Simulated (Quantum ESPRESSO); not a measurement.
# The (210) face of bcc Li (12-atom slab): surface electronic structure, part 6 of 9

Aim: the bands that angle-resolved photoemission would see on the (210) face of bcc Li (12-atom slab), and the vacuum level.

Quantum ESPRESSO 7.5; DFT, PBEsol, plane waves, ultrasoft GBRV pseudopotentials, scalar-relativistic.

So far, work function, upper face (eV): step 7 (planar potential and vacuum level) 3.00.

## (8) Projected DOS and spectra

projwfc.x splits the states by atom and shell, which the spectra need, since each shell has its own cross section.

Contents of projwfc.in:

```
&projwfc
  prefix = 'pes'
  outdir = './tmp'
  filpdos = 'pes'
  ngauss = 0
  degauss = 0.01102
  DeltaE = 0.05
  Emin = -31.26
  Emax = 10.74
/
```

Started as:

```console
OMP_NUM_THREADS=1 mpirun -n 8 projwfc.x -in projwfc.in > projwfc.out
```

Log:

```text
[banner, memory and clock lines left out]
Program PROJWFC v.7.5 starts

          URL

     ./tmp/pes.save/

     IMPORTANT: XC functional enforced from input :
     Exchange-correlation= PBESOL
                           (   1   4  10   8   0   0   0)
     Any further DFT definition will be discarded
     Please, verify this is what you really want

     negative rho (up, down):  1.153E-05 0.000E+00

     Gaussian broadening (read from input): ngauss,degauss=   0    0.011020

     Calling projwave ....
     one sub-group per band group will be used

     linear algebra parallelized on   4 procs

  Problem Sizes
  natomwfc =           60
  nx       =           30
  nbnd     =           29
  nkstot   =           24
  npwx     =         2160
  nkb      =          108

     Atomic states used for projection
     (read from pseudopotential files):

     state #   1: atom   1 (Li ), wfc  1 (l=0 m= 1)
     state #   2: atom   1 (Li ), wfc  2 (l=0 m= 1)
     state #   3: atom   1 (Li ), wfc  3 (l=1 m= 1)
     state #   4: atom   1 (Li ), wfc  3 (l=1 m= 2)
     state #   5: atom   1 (Li ), wfc  3 (l=1 m= 3)
     state #   6: atom   2 (Li ), wfc  1 (l=0 m= 1)
     state #   7: atom   2 (Li ), wfc  2 (l=0 m= 1)
     state #   8: atom   2 (Li ), wfc  3 (l=1 m= 1)
     state #   9: atom   2 (Li ), wfc  3 (l=1 m= 2)
     state #  10: atom   2 (Li ), wfc  3 (l=1 m= 3)
     state #  11: atom   3 (Li ), wfc  1 (l=0 m= 1)
     state #  12: atom   3 (Li ), wfc  2 (l=0 m= 1)
     state #  13: atom   3 (Li ), wfc  3 (l=1 m= 1)
     state #  14: atom   3 (Li ), wfc  3 (l=1 m= 2)
     state #  15: atom   3 (Li ), wfc  3 (l=1 m= 3)
     state #  16: atom   4 (Li ), wfc  1 (l=0 m= 1)
[...]
state #  53: atom  11 (Li ), wfc  3 (l=1 m= 1)
     state #  54: atom  11 (Li ), wfc  3 (l=1 m= 2)
     state #  55: atom  11 (Li ), wfc  3 (l=1 m= 3)
     state #  56: atom  12 (Li ), wfc  1 (l=0 m= 1)
     state #  57: atom  12 (Li ), wfc  2 (l=0 m= 1)
     state #  58: atom  12 (Li ), wfc  3 (l=1 m= 1)
     state #  59: atom  12 (Li ), wfc  3 (l=1 m= 2)
     state #  60: atom  12 (Li ), wfc  3 (l=1 m= 3)

 k =   0.0000000000  0.0000000000  0.0000000000
==== e(   1) =   -48.13176 eV ====
     psi = 0.488*[#   1]+0.488*[#  56]+0.004*[#  18]+0.004*[#  43]+0.003*[#  10]
          +0.003*[#  55]+0.001*[#  17]+0.001*[#  42]+0.001*[#  15]+0.001*[#  50]

    |psi|^2 = 1.000
==== e(   2) =   -48.13176 eV ====
     psi = 0.488*[#   1]+0.488*[#  56]+0.004*[#  18]+0.004*[#  43]+0.003*[#  10]
          +0.003*[#  55]+0.001*[#  15]+0.001*[#  17]+0.001*[#  42]+0.001*[#  50]

    |psi|^2 = 1.000
==== e(   3) =   -47.82431 eV ====
     psi = 0.486*[#   6]+0.486*[#  51]+0.003*[#  23]+0.003*[#  38]+0.002*[#   5]
          +0.002*[#  15]+0.002*[#  50]+0.002*[#  60]+0.002*[#  22]+0.002*[#  37]

    |psi|^2 = 1.000
==== e(   4) =   -47.82431 eV ====
     psi = 0.486*[#   6]+0.486*[#  51]+0.004*[#  23]+0.004*[#  38]+0.002*[#   5]
          +0.002*[#  15]+0.002*[#  50]+0.002*[#  60]
    |psi|^2 = 1.000
==== e(   5) =   -47.61790 eV ====
     psi = 0.486*[#  11]+0.486*[#  46]+0.003*[#  20]+0.003*[#  45]+0.002*[#  10]
          +0.002*[#  55]+0.002*[#  27]+0.002*[#  32]+0.001*[#  17]+0.001*[#  42]

    |psi|^2 = 1.000
==== e(   6) =   -47.61788 eV ====
     psi = 0.484*[#  11]+0.484*[#  46]+0.006*[#  28]+0.006*[#  33]+0.003*[#  20]
          +0.003*[#  45]+0.002*[#  10]+0.002*[#  55]+0.001*[#  12]+0.001*[#  47]

    |psi|^2 = 1.000
==== e(   7) =   -47.25532 eV ====
     psi = 0.444*[#  26]+0.444*[#  31]+0.028*[#  21]+0.028*[#  36]+0.008*[#  16]
          +0.008*[#  41]+0.005*[#  13]+0.005*[#  48]+0.005*[#  18]+0.005*[#  43]
          +0.002*[#  12]+0.002*[#  17]+0.002*[#  42]+0.002*[#  47]+0.001*[#  22]
          +0.001*[#  23]+0.001*[#  37]+0.001*[#  38]+0.001*[#   8]
    |psi|^2 = 1.000
==== e(   8) =   -47.24793 eV ====
     psi = 0.468*[#  26]+0.468*[#  31]+0.011*[#  21]+0.011*[#  36]+0.005*[#  25]
          +0.005*[#  40]+0.004*[#  16]+0.004*[#  41]+0.004*[#  27]+0.004*[#  32]
          +0.003*[#  30]+0.003*[#  35]+0.002*[#  18]+0.002*[#  43]+0.001*[#  15]
          +0.001*[#  50]
    |psi|^2 = 1.000
==== e(   9) =   -47.23750 eV ====
     psi = 0.439*[#  21]+0.439*[#  36]+0.032*[#  26]+0.032*[#  31]+0.008*[#  16]
          +0.008*[#  41]+0.005*[#  30]+0.005*[#  35]+0.005*[#  20]+0.005*[#  45]
          +0.002*[#   8]+0.002*[#  53]+0.002*[#  27]+0.002*[#  32]+0.002*[#  23]
          +0.002*[#  38]+0.001*[#   7]+0.001*[#  52]
    |psi|^2 = 1.000
==== e(  10) =   -47.23146 eV ====
     psi = 0.458*[#  21]+0.458*[#  36]+0.017*[#  16]+0.017*[#  41]+0.009*[#  26]
          +0.009*[#  31]+0.004*[#  22]+0.004*[#  37]+0.003*[#  23]+0.003*[#  38]
          +0.002*[#   8]+0.002*[#  53]+0.002*[#  20]+0.002*[#  45]+0.001*[#  28]
          +0.001*[#  33]
    |psi|^2 = 1.000
==== e(  11) =   -47.20388 eV ====
     psi = 0.458*[#  16]+0.458*[#  41]+0.015*[#  21]+0.015*[#  36]+0.007*[#  26]
          +0.007*[#  31]+0.003*[#  25]+0.003*[#  40]+0.003*[#  28]+0.003*[#  33]
          +0.002*[#  17]+0.002*[#  42]+0.002*[#  15]+0.002*[#  50]+0.002*[#   3]
          +0.002*[#  58]+0.001*[#  22]+0.001*[#  30]+0.001*[#  35]+0.001*[#  37]

    |psi|^2 = 1.000
==== e(  12) =   -47.20385 eV ====
     psi = 0.467*[#  16]+0.467*[#  41]+0.012*[#  21]+0.012*[#  36]+0.004*[#  26]
[...]
|psi|^2 = 1.000
==== e(  13) =    -4.58540 eV ====
     psi = 0.103*[#  27]+0.103*[#  32]+0.099*[#  22]+0.099*[#  37]+0.087*[#  17]
[...]
+0.001*[#   6]+0.001*[#  51]
    |psi|^2 = 0.999
==== e(  14) =    -3.89267 eV ====
     psi = 0.078*[#   7]+0.078*[#  52]+0.077*[#  28]+0.077*[#  33]+0.076*[#   2]
[...]
+0.001*[#  53]
    |psi|^2 = 0.999
==== e(  15) =    -2.89784 eV ====
     psi = 0.075*[#  18]+0.075*[#  43]+0.073*[#   2]+0.073*[#  57]+0.068*[#  13]
[...]
+0.003*[#  37]+0.003*[#  56]+0.002*[#   6]+0.002*[#  51]
    |psi|^2 = 0.999
==== e(  16) =    -2.74737 eV ====
     psi = 0.154*[#  25]+0.154*[#  40]+0.096*[#  15]+0.096*[#  50]+0.062*[#  30]
[...]
+0.004*[#  12]+0.004*[#  47]+0.001*[#   6]+0.001*[#  51]
    |psi|^2 = 0.998
[...]
+0.002*[#  58]
[...]
+0.002*[#  58]+0.001*[#   6]+0.001*[#  51]
[...]
+0.001*[#  56]
[...]
+0.002*[#  41]
[...]
+0.002*[#  43]+0.001*[#  17]+0.001*[#  42]
[...]
+0.002*[#  22]+0.002*[#  37]+0.001*[#   1]
[...]
+0.004*[#  32]+0.003*[#  30]+0.003*[#  35]
[...]
+0.002*[#  12]+0.002*[#  47]+0.002*[#  20]+0.002*[#  45]
[...]
k =   0.0000000000  0.0745355984  0.0000000000
[...]
+0.002*[#  15]+0.002*[#  50]+0.002*[#  60]
[...]
+0.002*[#  55]+0.001*[#  27]+0.001*[#  32]
[...]
+0.003*[#  45]+0.002*[#  10]+0.002*[#  55]
[...]
+0.001*[#  37]+0.001*[#  38]
[...]
+0.001*[#  50]
[...]
+0.002*[#  38]+0.001*[#   7]+0.001*[#  52]
[...]
+0.001*[#  33]
[...]
+0.002*[#   5]+0.002*[#  60]+0.001*[#   6]+0.001*[#  51]
[...]
+0.002*[#  32]+0.002*[#  48]+0.001*[#   8]+0.001*[#  53]
[...]
+0.002*[#   6]+0.002*[#  51]
[...]
+0.003*[#  31]+0.002*[#  21]+0.002*[#  36]
[...]
+0.002*[#  41]+0.001*[#  18]+0.001*[#  43]
[...]
+0.001*[#  11]+0.001*[#  28]+0.001*[#  33]+0.001*[#  46]
[...]
+0.001*[#  56]
[...]
+0.002*[#  51]+0.002*[#   8]+0.002*[#  53]
[...]
+0.002*[#  42]+0.001*[#  21]+0.001*[#  36]
[...]
+0.001*[#  50]
[...]
+0.002*[#  12]+0.002*[#  47]+0.001*[#  27]+0.001*[#  32]
[...]
+0.007*[#  12]+0.007*[#  47]+0.004*[#  17]+0.004*[#  42]
[...]
+0.002*[#  15]+0.002*[#  50]+0.002*[#  17]+0.002*[#  42]
[...]
+0.002*[#  22]+0.002*[#  30]+0.002*[#  35]+0.002*[#  37]
[...]
+0.002*[#   7]+0.002*[#  52]+0.001*[#  27]+0.001*[#  32]
[...]
+0.002*[#  58]
[...]
+0.005*[#  28]+0.005*[#  33]+0.004*[#  18]+0.004*[#  43]
[...]
k =   0.0000000000  0.1490711968  0.0000000000
[...]
+0.002*[#  15]+0.002*[#  50]+0.002*[#  60]
[...]
+0.001*[#  35]+0.001*[#  60]
[...]
+0.001*[#  47]+0.001*[#  60]
[...]
+0.001*[#  33]
[...]
+0.002*[#  38]+0.002*[#  46]+0.001*[#   6]+0.001*[#  51]
[...]
+0.002*[#  11]+0.002*[#  46]+0.002*[#   1]+0.002*[#  56]
[...]
+0.002*[#  56]
[...]
+0.001*[#  48]+0.001*[#  51]+0.001*[#  21]+0.001*[#  36]
[...]
+0.002*[#  56]
[...]
+0.001*[#   7]+0.001*[#  52]
[...]
+0.003*[#  12]+0.003*[#  47]
[...]
+0.001*[#  57]
[...]
k =   0.0000000000 -0.2236067953  0.0000000000
[...]
+0.001*[#  32]+0.001*[#  60]
[...]
+0.001*[#  47]+0.001*[#  60]
[...]
+0.001*[#  38]
[...]
+0.002*[#  28]+0.002*[#  33]
[...]
+0.002*[#  28]+0.002*[#  33]
[...]
+0.002*[#  20]+0.002*[#  45]
[...]
+0.002*[#  22]+0.002*[#  37]
[...]
k =   0.1000000000  0.0000000000  0.0000000000
[...]
+0.002*[#   3]+0.002*[#  58]
[...]
+0.001*[#  12]+0.001*[#  47]
[...]
k =   0.1000000000  0.0745355984  0.0000000000
[...]
+0.001*[#  23]+0.001*[#  38]
[...]
+0.001*[#  28]+0.001*[#  33]
[...]
+0.001*[#   1]+0.001*[#  56]
[...]
+0.002*[#  44]+0.002*[#  54]
[...]
k =   0.1000000000  0.1490711968  0.0000000000
[...]
+0.002*[#  15]+0.002*[#  50]+0.002*[#  60]
[...]
+0.001*[#  32]+0.001*[#  35]+0.001*[#  47]+0.001*[#  60]
[...]
+0.002*[#  50]+0.001*[#  22]+0.001*[#  37]
[...]
+0.002*[#  50]+0.001*[#  22]+0.001*[#  37]
[...]
+0.001*[#  19]+0.001*[#  44]+0.002*[#  56]
[...]
+0.001*[#  48]+0.001*[#  51]+0.001*[#  21]+0.001*[#  36]
[...]
+0.003*[#  58]+0.003*[#   6]+0.003*[#  51]+0.002*[#  14
[... cut ...]
*[#   2]
[...]
+0.002*[#   9]+0.002*[#  54]
[...]
+0.001*[#   9]+0.001*[#  54]
[...]
k =   0.4000000000  0.1490711968  0.0000000000
[...]
+0.002*[#  57]+0.001*[#   9]+0.001*[#  54]
[...]
+0.002*[#  57]+0.001*[#   9]+0.001*[#  54]
[...]
+0.001*[#  33]+0.001*[#  54]
[...]
+0.001*[#  14]+0.001*[#  49]
[...]
+0.001*[#  14]+0.001*[#  49]
[...]
+0.001*[#  34]+0.002*[#  39]+0.001*[#  14]+0.001*[#  49]
[...]
+0.001*[#  56]
[...]
+0.002*[#  11]+0.002*[#  46]+0.001*[#  10]+0.001*[#  55]
[...]
+0.002*[#  46]
[...]
+0.001*[#  42]
[...]
+0.001*[#  43]
[...]
+0.005*[#  42]+0.004*[#   8]+0.004*[#  53]
[...]
+0.001*[#  37]
[...]
psi = 0.134*[#   4]+0.134*[#  59]+0.061*[#  19]+0.061*[#  44]+0.046*[#  24]
[...]
+0.002*[#  12]+0.002*[#  47]+0.001*[#  30]+0.001*[#  35]
    |psi|^2 = 0.995
==== e(  22) =    -0.15886 eV ====
     psi = 0.143*[#   9]+0.143*[#  54]+0.047*[#  14]+0.047*[#  49]+0.047*[#  19]
[...]
+0.002*[#  57]
    |psi|^2 = 0.995
==== e(  23) =     0.12844 eV ====
     psi = 0.053*[#   5]+0.053*[#   8]+0.053*[#  53]+0.053*[#  60]+0.051*[#   4]
[...]
+0.007*[#   7]+0.007*[#  52]+0.003*[#  18]+0.003*[#  43]
    |psi|^2 = 0.996
==== e(  24) =     0.63704 eV ====
     psi = 0.083*[#  14]+0.083*[#  49]+0.082*[#   4]+0.082*[#  59]+0.031*[#  29]
[...]
+0.004*[#  22]+0.004*[#  37]+0.003*[#  17]+0.003*[#  42]
    |psi|^2 = 0.994
==== e(  25) =     0.99626 eV ====
     psi = 0.124*[#  13]+0.124*[#  48]+0.088*[#   5]+0.088*[#  60]+0.040*[#   8]
[...]
+0.001*[#  29]+0.001*[#  32]+0.001*[#  34]
    |psi|^2 = 0.987
==== e(  26) =     1.38458 eV ====
     psi = 0.090*[#   2]+0.090*[#  57]+0.086*[#   3]+0.086*[#  58]+0.049*[#   5]
[...]
+0.002*[#   7]+0.002*[#  52]+0.001*[#  28]+0.001*[#  33]
    |psi|^2 = 0.974
==== e(  27) =     1.53174 eV ====
     psi = 0.112*[#   8]+0.112*[#  53]+0.109*[#   3]+0.109*[#  58]+0.065*[#   2]
[...]
+0.002*[#  54]
    |psi|^2 = 0.971
==== e(  28) =     1.75940 eV ====
     psi = 0.066*[#   7]+0.066*[#  52]+0.059*[#   2]+0.059*[#  57]+0.056*[#  20]
          +0.056*[#  45]+0.044*[#  13]+0.044*[#  48]+0.043*[#   3]+0.043*[#  58]
          +0.039*[#  15]+0.039*[#  50]+0.037*[#  10]+0.037*[#  55]+0.023*[#  25]
          +0.023*[#  40]+0.023*[#   9]+0.023*[#  54]+0.016*[#  22]+0.016*[#  37]
          +0.014*[#  17]+0.014*[#  42]+0.012*[#  30]+0.012*[#  35]+0.009*[#   4]
          +0.009*[#  59]+0.008*[#  14]+0.008*[#  49]+0.007*[#  18]+0.007*[#  43]
          +0.006*[#  29]+0.006*[#  34]+0.006*[#   5]+0.006*[#  60]+0.005*[#  19]
          +0.005*[#  44]+0.004*[#   8]+0.004*[#  53]+0.002*[#  23]+0.002*[#  38]
          +0.002*[#  12]+0.002*[#  28]+0.002*[#  33]+0.002*[#  47]+0.001*[#  27]
          +0.001*[#  32]
    |psi|^2 = 0.971
==== e(  29) =     2.22573 eV ====
     psi = 0.073*[#
```

It took 1.4 s on 8 MPI ranks of Arm Neoverse V2, shared host.

This step gave:

```yaml
share_of_occupied_states_in_no_projected_shell: 0.0019 of the occupied states in the window
dos_at_the_fermi_level: 7.833 states/eV/cell
```

The DOS has structure finer than the step of the table below, so its rows give means over 0.25 eV, whole bins alone (the curve runs from -5.18 to 2.92 eV). Peaks (eV: height): total 0.020: 8.06, 0.720: 8.12; Li 2p 0.020: 6.98, 0.720: 7.48, 2.620: 4.37; Li 2s -2.480: 1.62, -1.680: 1.23, -1.180: 1.22, 0.020: 1.06, 2.720: 1.17.

The DOS by E, zero at the Fermi level; means over each step; values in states/eV/cell:

| E (eV) | total | Li 2p | Li 2s |
| --- | --- | --- | --- |
| -4.00 | 0 | 0 | 0 |
| -3.75 | 0.00219 | 2.6e-4 | 0.00193 |
| -3.50 | 0.172 | 0.0266 | 0.145 |
| -3.25 | 1.11 | 0.247 | 0.861 |
| -3.00 | 1.57 | 0.551 | 1.01 |
| -2.75 | 1.78 | 0.815 | 0.969 |
| -2.50 | 3.00 | 1.55 | 1.44 |
| -2.25 | 2.93 | 1.69 | 1.23 |
| -2.00 | 2.77 | 1.79 | 0.977 |
| -1.75 | 3.70 | 2.55 | 1.14 |
| -1.50 | 3.63 | 2.57 | 1.06 |
| -1.25 | 4.47 | 3.30 | 1.17 |
| -1.00 | 4.70 | 3.63 | 1.06 |
| -0.75 | 4.58 | 3.68 | 0.891 |
| -0.50 | 4.85 | 3.97 | 0.862 |
| -0.25 | 5.37 | 4.53 | 0.826 |
| 0.00 | 7.35 | 6.36 | 0.966 |
| 0.25 | 6.55 | 5.86 | 0.667 |
| 0.50 | 7.09 | 6.53 | 0.538 |
| 0.75 | 7.83 | 7.21 | 0.590 |
| 1.00 | 6.63 | 6.12 | 0.477 |
| 1.25 | 6.42 | 6.00 | 0.388 |
| 1.50 | 5.41 | 5.09 | 0.287 |
| 1.75 | 3.79 | 3.52 | 0.222 |
| 2.00 | 4.09 | 3.66 | 0.337 |
| 2.25 | 4.49 | 3.89 | 0.476 |
| 2.50 | 5.05 | 4.05 | 0.839 |
| 2.75 | 5.85 | 4.08 | 1.11 |

Sums over each group's atoms; a table of it gives point samples, which can step over narrow peaks. The DOS of the group by E, zero at the Fermi level; 7 of 10 lines; values in states/eV:

| E (eV) | other layers: Li 2p | middle: Li 2p | other layers: Li 2s | layer 2: Li 2p | layer 3: Li 2p | layer 1: Li 2p | middle: Li 2s |
| --- | --- | --- | --- | --- | --- | --- | --- |
| -5.13 | 0 | 0 | 0 | 0 | 0 | 0 | 0 |
| -4.73 | 0 | 0 | 0 | 0 | 0 | 0 | 0 |
| -4.33 | 0 | 0 | 0 | 0 | 0 | 0 | 0 |
| -3.93 | 0 | 0 | 0 | 0 | 0 | 0 | 0 |
| -3.53 | 0.00460 | 0.00214 | 0.0232 | 0.00110 | 0.00105 | 0.00103 | 0.0295 |
| -3.13 | 0.160 | 0.138 | 0.384 | 0.0309 | 0.0362 | 0.0251 | 0.495 |
| -2.73 | 0.274 | 0.367 | 0.377 | 0.0464 | 0.0537 | 0.0350 | 0.350 |
| -2.33 | 0.648 | 0.786 | 0.624 | 0.0959 | 0.121 | 0.0891 | 0.389 |
| -1.93 | 0.747 | 0.776 | 0.416 | 0.131 | 0.133 | 0.0998 | 0.286 |
| -1.53 | 1.07 | 0.906 | 0.451 | 0.193 | 0.190 | 0.115 | 0.264 |
| -1.13 | 1.53 | 1.35 | 0.535 | 0.253 | 0.265 | 0.224 | 0.246 |
| -0.73 | 1.55 | 1.34 | 0.368 | 0.263 | 0.312 | 0.216 | 0.238 |
| -0.33 | 1.85 | 1.26 | 0.396 | 0.368 | 0.382 | 0.326 | 0.136 |
| 0.07 | 2.82 | 2.11 | 0.438 | 0.646 | 0.605 | 0.546 | 0.223 |
| 0.47 | 2.79 | 1.89 | 0.246 | 0.601 | 0.636 | 0.584 | 0.103 |
| 0.87 | 3.20 | 1.42 | 0.241 | 0.752 | 0.487 | 0.974 | 0.114 |
| 1.27 | 2.51 | 1.73 | 0.171 | 0.643 | 0.464 | 0.645 | 0.0809 |
| 1.67 | 1.58 | 0.928 | 0.0908 | 0.404 | 0.352 | 0.475 | 0.0370 |
| 2.07 | 1.66 | 0.698 | 0.158 | 0.348 | 0.295 | 0.673 | 0.0590 |
| 2.47 | 1.72 | 0.845 | 0.361 | 0.314 | 0.392 | 0.674 | 0.0780 |
| 2.87 | 1.89 | 0.796 | 0.483 | 0.344 | 0.266 | 0.662 | 0.163 |

This run's widths, added to any smearing of the DOS itself: Gaussian 0.6 eV, Lorentzian 0.05 eV. Table of intensity by binding energy, zero at the Fermi level; values in % of the maximum within 13 eV:

| binding energy (eV) | 21.2 eV | 100 eV | 1486.7 eV | 5414.7 eV | 9251.7 eV |
| --- | --- | --- | --- | --- | --- |
| -1.25 | 0.488 | 0.455 | 0.410 | 0.402 | 0.400 |
| -1.00 | 0.696 | 0.642 | 0.569 | 0.556 | 0.554 |
| -0.75 | 1.38 | 1.24 | 1.06 | 1.03 | 1.02 |
| -0.50 | 5.32 | 4.64 | 3.76 | 3.64 | 3.62 |
| -0.25 | 21.6 | 18.8 | 15.0 | 14.5 | 14.4 |
| 0.00 | 53.8 | 47.7 | 37.9 | 36.6 | 36.3 |
| 0.25 | 81.9 | 74.2 | 60.1 | 58.0 | 57.7 |
| 0.50 | 92.0 | 84.3 | 71.5 | 69.4 | 69.1 |
| 0.75 | 94.6 | 88.0 | 78.4 | 76.6 | 76.2 |
| 1.00 | 98.5 | 95.0 | 86.4 | 84.5 | 84.2 |
| 1.25 | 99.5 | 99.8 | 91.6 | 89.6 | 89.3 |
| 1.50 | 95.1 | 96.2 | 91.8 | 90.2 | 89.9 |
| 1.75 | 88.7 | 88.2 | 90.0 | 89.1 | 88.9 |
| 2.00 | 85.1 | 84.7 | 91.1 | 90.6 | 90.5 |
| 2.25 | 86.9 | 88.4 | 97.8 | 97.5 | 97.5 |
| 2.50 | 83.4 | 84.8 | 98.3 | 98.5 | 98.6 |
| 2.75 | 69.9 | 68.4 | 87.1 | 88.2 | 88.3 |
| 3.00 | 55.5 | 51.9 | 73.5 | 75.1 | 75.3 |
| 3.25 | 38.7 | 35.7 | 53.2 | 54.6 | 54.9 |
| 3.50 | 19.0 | 17.5 | 26.5 | 27.2 | 27.3 |
| 3.75 | 5.96 | 5.56 | 8.26 | 8.47 | 8.51 |
| 4.00 | 1.53 | 1.45 | 2.02 | 2.06 | 2.06 |
| 4.25 | 0.646 | 0.619 | 0.785 | 0.795 | 0.796 |
| 4.50 | 0.431 | 0.415 | 0.503 | 0.507 | 0.508 |
| 4.75 | 0.331 | 0.319 | 0.379 | 0.381 | 0.381 |
| 5.00 | 0.266 | 0.257 | 0.300 | 0.302 | 0.302 |

Maxima picked by a test of local sharpness, so broad peaks and shoulders can be missing; peaks within 0.45 eV of a curve's cut are left out. Valence peaks, by row:

| photon energy (eV) | binding energy (eV) | height (% of the maximum within 13 eV) | main shell | its share (%) |
| --- | --- | --- | --- | --- |
| 21.2 | 2.305 | 87.26 | Li 2s | 83.92 |
| 21.2 | 1.155 | 100 | Li 2s | 70.44 |
| 100 | 2.305 | 89.02 | Li 2s | 95.72 |
| 100 | 1.255 | 100 | Li 2s | 92.01 |
| 1487 | 2.405 | 100 | Li 2s | 99.64 |
| 1487 | 1.355 | 92.25 | Li 2s | 99.22 |
| 5415 | 2.405 | 100 | Li 2s | 99.89 |
| 5415 | 1.405 | 90.39 | Li 2s | 99.78 |
| 9252 | 2.405 | 100 | Li 2s | 99.95 |
| 9252 | 1.405 | 90.07 | Li 2s | 99.89 |

Sums over each group's atoms; left-over states aren't shared out by site. Site centres, by row:

| group | element | shell | occupied states | centre of occupied part (eV) | centre up to the window's top (eV) |
| --- | --- | --- | --- | --- | --- |
| layer 1 | Li | 2s | 0.3498 | -1.429 | 0.1315 |
| layer 1 | Li | 2p | 0.5258 | -0.9943 | 0.9588 |
| layer 2 | Li | 2s | 0.322 | -1.604 | -0.7025 |
| layer 2 | Li | 2p | 0.633 | -1.037 | 0.5847 |
| layer 3 | Li | 2s | 0.3018 | -1.672 | -0.506 |
| layer 3 | Li | 2p | 0.6809 | -1.053 | 0.4906 |
| middle | Li | 2s | 1.031 | -1.993 | -1.258 |
| middle | Li | 2p | 3.116 | -1.212 | 0.1179 |
| other layers | Li | 2s | 1.525 | -1.713 | -0.5952 |
| other layers | Li | 2p | 3.52 | -1.086 | 0.4886 |

(Continued in part 7 of 9.)

[Logs are printed without paths, hosts, clocks, repeated set-up lines and the standing remarks that a program may print on its own settings, such as how far it seeks lower states.]

[Hosts, paths, dates, database ids (printed as entryN), source tags and the programs' standing remarks are cut or masked in the printed files.]

[Maps of the electrostatic potential energy from the unnamed code leave out the sawtooth potential of an applied field or a dipole correction, so their vacuum need not be flat; work functions include it.]
